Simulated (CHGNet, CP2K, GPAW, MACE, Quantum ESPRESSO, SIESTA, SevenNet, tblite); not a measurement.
## tblite on MgAl2C2 (P-3m1) (90 atoms): settings against a plane-wave reference

Wanted: tblite inputs and outputs for MgAl2C2 (P-3m1) (90 atoms), checked against a plane-wave reference.

Method: the method is named at each step, in tblite 0.8.0.

### Step 1. The starting structure

The cell holds 90 atoms: 18 Mg, 36 Al and 36 C. Cell: a = 10.131 Å, b = 10.131 Å, c = 11.634 Å, α = 90.0°, β = 90.0°, γ = 120.0°. It derives from MgAl2C2 (P-3m1), repeated 3×3×2. MgAl2C2, space group P-3m1, structure from the Crystallography Open Database, 3 x 3 x 2 conventional cells; every coordinate displaced by a Gaussian of 0.01 Å. Then every atom was moved at random, 0.05 Å r.m.s. a Cartesian component.

The yardstick, on the same geometry:

```
method                                           : Kohn-Sham DFT, PBE, SSSP efficiency 1.3.0 pseudopotentials, plane waves (Quantum ESPRESSO 7.5); sssp-pbe-1.3.0-efficiency, cutoffs 45/360 Ry, Γ point
r.m.s. force component                           : 1.396 eV/Å
longest force                                    : 4.979 eV/Å
pressure                                         : 3.657 GPa
gap (highest filled to lowest empty level) : 1.814 eV
time                                             : 2.2 min on 4 MPI ranks of Arm Neoverse V2, shared host
CPU time                                         : 8.9 min
```

### Step 2. GFN1-xTB

Method: GFN1-xTB tight binding, diagonalisation.

The input, run.py:

```python
import numpy as np
from ase.io import read
from tblite.ase import TBLite

atoms = read("structure.xyz")
atoms.calc = TBLite(method="GFN1-xTB", electronic_temperature=580, accuracy=1.0, max_iterations=250, mixer_damping=0.1, verbosity=1)
energy = atoms.get_potential_energy()
forces = atoms.get_forces()
print(f"energy {energy:.6f} eV")
print("forces (eV/A)")
for i, (a, f) in enumerate(zip(atoms, forces)):
    print(f"{i:4d} {a.symbol:2s} {f[0]:10.5f} {f[1]:10.5f} {f[2]:10.5f}")
stress = -atoms.get_stress(voigt=False) * 160.21766
print("stress (GPa, compression positive)")
for row in stress:
    print(" ".join(f"{x:10.4f}" for x in row))
print("charges (e)")
print(np.array2string(atoms.get_charges(), precision=4, suppress_small=True, max_line_width=110, threshold=100000))
```

The input, structure.xyz:

```xyz
90
Lattice="10.13100 0.00000 0.00000 -5.06550 8.77370 0.00000 0.00000 0.00000 11.63400" Properties=species:S:1:pos:R:3 pbc="T T T"
Mg -5.02766 8.73115 0.01384
Al 0.05896 1.92513 2.14799
Al 1.75352 1.01994 3.69368
C -0.00957 1.89766 4.36054
C 1.61144 1.02266 1.47833
Mg 10.06540 0.05273 5.76779
Al -0.05886 1.97584 7.98372
Al 1.65844 1.00459 9.41796
C 0.00426 1.93267 10.19697
C 1.72723 0.86842 7.37526
Mg 8.44819 2.91313 11.59526
Al -1.65662 4.84256 2.06294
Al -0.01459 3.84499 3.62062
C -1.60637 4.83168 4.32494
C -0.02811 3.85385 1.54907
Mg -1.62066 2.93200 5.86621
Al -1.60546 4.88116 7.99500
Al 0.03070 3.75795 9.42447
C -1.69289 4.95275 9.97569
C -0.02011 3.88052 7.33652
Mg -3.36228 5.91751 0.06608
Al -3.43578 7.89466 2.25141
Al -1.68630 6.81857 3.57920
C -3.34247 7.81640 4.33297
C -1.68858 6.94131 1.51998
Mg -3.32059 5.82547 5.74941
Al -3.33923 7.76692 8.04107
Al -1.76821 6.83866 9.42645
C -3.39601 7.80315 10.21267
C -1.61336 6.78295 7.44529
Mg 3.36273 0.00851 11.61399
Al 3.33062 1.88907 2.16532
Al 5.13753 0.92299 3.64109
C 3.35898 1.96171 4.30563
C 5.05973 0.96441 1.62504
Mg 3.30058 0.10020 5.85981
Al 3.35665 1.90907 7.97325
Al 5.12725 0.98046 9.40167
C 3.27864 1.97242 10.05783
C 5.05284 1.00529 7.38270
Mg 1.66326 2.88260 11.61329
Al 1.62648 4.90090 2.08260
Al 3.33705 3.86955 3.65436
C 1.68620 4.91468 4.30458
C 3.40711 3.93527 1.60247
Mg 1.66802 2.94191 5.79920
Al 1.71903 4.92380 7.95068
Al 3.31547 3.89851 9.46310
C 1.73443 4.79606 10.16951
C 3.36461 3.92816 7.36013
Mg -0.03090 5.85750 11.52441
Al 0.06271 7.76630 2.11436
Al 1.78108 6.78549 3.57350
C 0.07730 7.85632 4.33227
C 1.65444 6.80427 1.50032
Mg 0.06854 5.81670 5.72625
[... 30 atom lines left out ...]
Al 3.37621 7.82711 8.03607
Al 5.05233 6.85437 9.47252
C 3.44667 7.85457 10.00466
C 5.10192 6.85533 7.34745
```

Command:

```console
OMP_NUM_THREADS=1 python run.py > output.txt
```

The program printed:

```text
------------------------------------------------------------
  cycle        total energy    energy error   density error
------------------------------------------------------------
      1     -125.1434626567  -1.2557829E+02   1.0618720E+00
      2     -128.1672182492  -3.0237556E+00   8.5582415E-01
      3     -130.2508497772  -2.0836315E+00   3.3104694E-01
      4     -129.4139313129   8.3691846E-01   2.1510746E-01
      5     -130.2841545998  -8.7022329E-01   1.4049141E-01
      6     -130.5404785906  -2.5632399E-01   5.4461442E-02
      7     -130.6367732205  -9.6294630E-02   8.9864137E-03
      8     -130.6380197675  -1.2465470E-03   4.2784109E-03
      9     -130.6381624178  -1.4265031E-04   2.8849957E-03
     10     -130.6382172772  -5.4859453E-05   1.9563105E-03
     11     -130.6382321844  -1.4907205E-05   1.4553511E-03
     12     -130.6382519195  -1.9735015E-05   7.5672380E-04
     13     -130.6382578031  -5.8836040E-06   2.3844793E-04
     14     -130.6382587100  -9.0695463E-07   8.5421910E-05
     15     -130.6382587937  -8.3642846E-08   2.8336965E-05
     16     -130.6382588028  -9.1497157E-09   1.8258952E-05
------------------------------------------------------------
energy -3554.848090 eV
forces (eV/A)
   0 Mg   -0.08680    0.07021   -0.11222
   1 Al   -1.57521   -0.37564   -2.00425
   2 Al   -1.18061   -0.17649    3.30009
   3 C    -0.01233    0.17380   -0.50260
   4 C     1.04868   -0.55656   -0.29753
   5 Mg    0.10568   -0.17210    0.25843
   6 Al    1.84209   -0.82467   -4.61017
   7 Al   -0.37222   -0.59144    3.32132
   8 C    -0.14640   -0.23455    0.08848
   9 C    -0.61957    0.86005   -0.36435
  10 Mg   -0.13127   -0.01920    0.02038
  11 Al   -0.25751    0.96237   -1.76640
  12 Al    0.50149    0.24140    3.07532
  13 C    -0.58886    0.37086   -0.31778
  14 C     0.16206   -0.03161   -0.59724
  15 Mg   -0.19330    0.01717   -0.25899
  16 Al   -0.62136   -0.34619   -3.31761
  17 Al    0.38006    2.38555    3.68062
  18 C     0.15265   -1.31738    1.14945
  19 C     0.87732   -0.02058   -0.29202
  20 Mg    0.00636   -0.02784   -0.40901
  21 Al    1.05095   -0.00415   -3.67943
  22 Al    0.63249   -0.15762    3.07423
  23 C    -0.01912   -0.04052   -0.15484
[...]
82 Al   -0.09825   -1.53357    4.55847
  83 C     0.15633    0.10940   -0.26149
  84 C    -0.35261    0.87745   -0.67639
  85 Mg    0.31698   -0.03520   -0.21284
  86 Al    0.17540   -0.51237   -4.57865
  87 Al    0.78758   -0.45803    2.89133
  88 C    -1.06469    0.04660    1.04834
  89 C    -0.21912   -0.18054    0.04968
stress (GPa, compression positive)
   28.5800    -0.1257    -0.3177
   -0.1257    29.3814     0.0741
   -0.3177     0.0741    36.6532
charges (e)
[ 0.4376  0.2965  0.2948 -0.5335 -0.5061  0.4412  0.2975  0.3211 -0.519  -0.5193  0.4002  0.2704  0.3011
 -0.5165 -0.4808  0.4303  0.3287  0.2992 -0.5267 -0.5118  0.4199  0.3078  0.2947 -0.5145 -0.5106  0.4238
  0.3173  0.3244 -0.5337 -0.5075  0.4102  0.2897  0.3285 -0.5119 -0.4899  0.426   0.3044  0.2919 -0.5269
 -0.5107  0.4328  0.2854  0.3111 -0.5315 -0.5051  0.4187  0.3011  0.3173 -0.532  -0.521   0.4087  0.2979
  0.3156 -0.5393 -0.4914  0.4379  0.3138  0.2874 -0.5109 -0.5255  0.4036  0.2831  0.2966 -0.5014 -0.5189
  0.4371  0.3092  0.3175 -0.5119 -0.5261  0.3904  0.3032  0.2955 -0.5316 -0.4838  0.4358  0.3262  0.3111
 -0.5197 -0.5327  0.4099  0.2947  0.2988 -0.5168 -0.499   0.4378  0.309   0.311  -0.5071 -0.5306]
```

Banners, paths, timers and routine set-up lines are dropped from the logs unmarked, and long logs keep their key lines alone; longer cuts are marked.

Against the reference:

```yaml
r_m_s_force_component: 1.364 eV/Å
r_m_s_difference_of_force_components: 574.4 meV/Å
longest_difference_of_force_vectors: 2121 meV/Å
force_difference_over_r_m_s_force: 41.16 %
slope_of_forces_against_the_reference_s: 0.8926
correlation_of_force_components: 0.9136
pressure: 31.54 GPa
pressure_difference: 27.88 GPa
```

Length of the force difference by element (eV/Å):

| element | atoms | mean | most |
| --- | --- | --- | --- |
| Al | 36 | 0.47 | 0.94 |
| C | 36 | 1.4 | 2.1 |
| Mg | 18 | 0.28 | 0.49 |

A closer look about C15, whose charge lies farthest from its element's mean: 9 atoms, nearest first, numbered in the order of the input, with positions taken from that point.

```
atom      x      y      z  distance (Å)  bonds  Mulliken charge (e)     Fx     Fy  Fz (eV/Å)
 C15   0.00   0.00   0.00          0.00      7                -0.48   0.16  -0.03      -0.60
Al12  -1.63   0.99   0.51          1.97      4                 0.27  -0.26   0.96      -1.77
 Al2   0.09  -1.93   0.60          2.02      4                 0.30  -1.58  -0.38      -2.00
Al42   1.65   1.05   0.53          2.03      4                 0.29   0.47  -0.99      -2.16
Al13   0.01  -0.01   2.07          2.07      4                 0.30   0.50   0.24       3.08
Mg11  -1.65  -0.94  -1.59          2.48      6                 0.40  -0.13  -0.02       0.02
Mg41   1.69  -0.97  -1.57          2.50      6                 0.43   0.20   0.07       0.07
Mg51   0.00   2.00  -1.66          2.60      6                 0.41  -0.11  -0.08      -0.06
  C5   1.64  -2.83  -0.07          3.27      7                -0.51   1.05  -0.56      -0.30
```

Atoms are counted from 1 here, from 0 in the log.

Forces lie 41 % from the reference's.

The difference per atom is largest on C (1.4 eV/Å on average, against 0.47 on Al).

### Step 3. Summary of results

```yaml
force_difference_from_the_reference: tblite GFN1-xTB, 41 %
```

In words: Tight binding differs by 41 % (tblite GFN1-xTB); it is another model, with fitted parameters of its own, and the xTB methods hold dispersion. Its pressure misses by +27.9 GPa. Periodic xTB results under one method name differ between programs and library versions. The reference's pressure holds the uncorrected Pulay stress of its 45 Ry basis, so small pressure differences, and their order, may be the reference's own error. The reference's stress is far from hydrostatic: its diagonal is 5.6, 6.0, -0.6 GPa, compression counted positive. The published positions, changed by the recipe (random displacements or longer bonds to H), lie far from the minimum at this level of theory. The reference's pressure of 3.7 GPa belongs to a cell and atoms that aren't relaxed at this level. The electronic-structure runs sample only Γ, in a cell whose shortest periodic width is 9 Å.

[Also dropped from logs without a mark: logging warnings of Python, and SIESTA's first energy breakdown and zero terms.]

[Logs are printed without paths, hosts, clocks, repeated set-up lines and the standing remarks that a program may print on its own settings, such as how far it seeks lower states.]

[Hosts, paths, dates, database ids (printed as entryN), source tags and the programs' standing remarks are cut or masked in the printed files.]
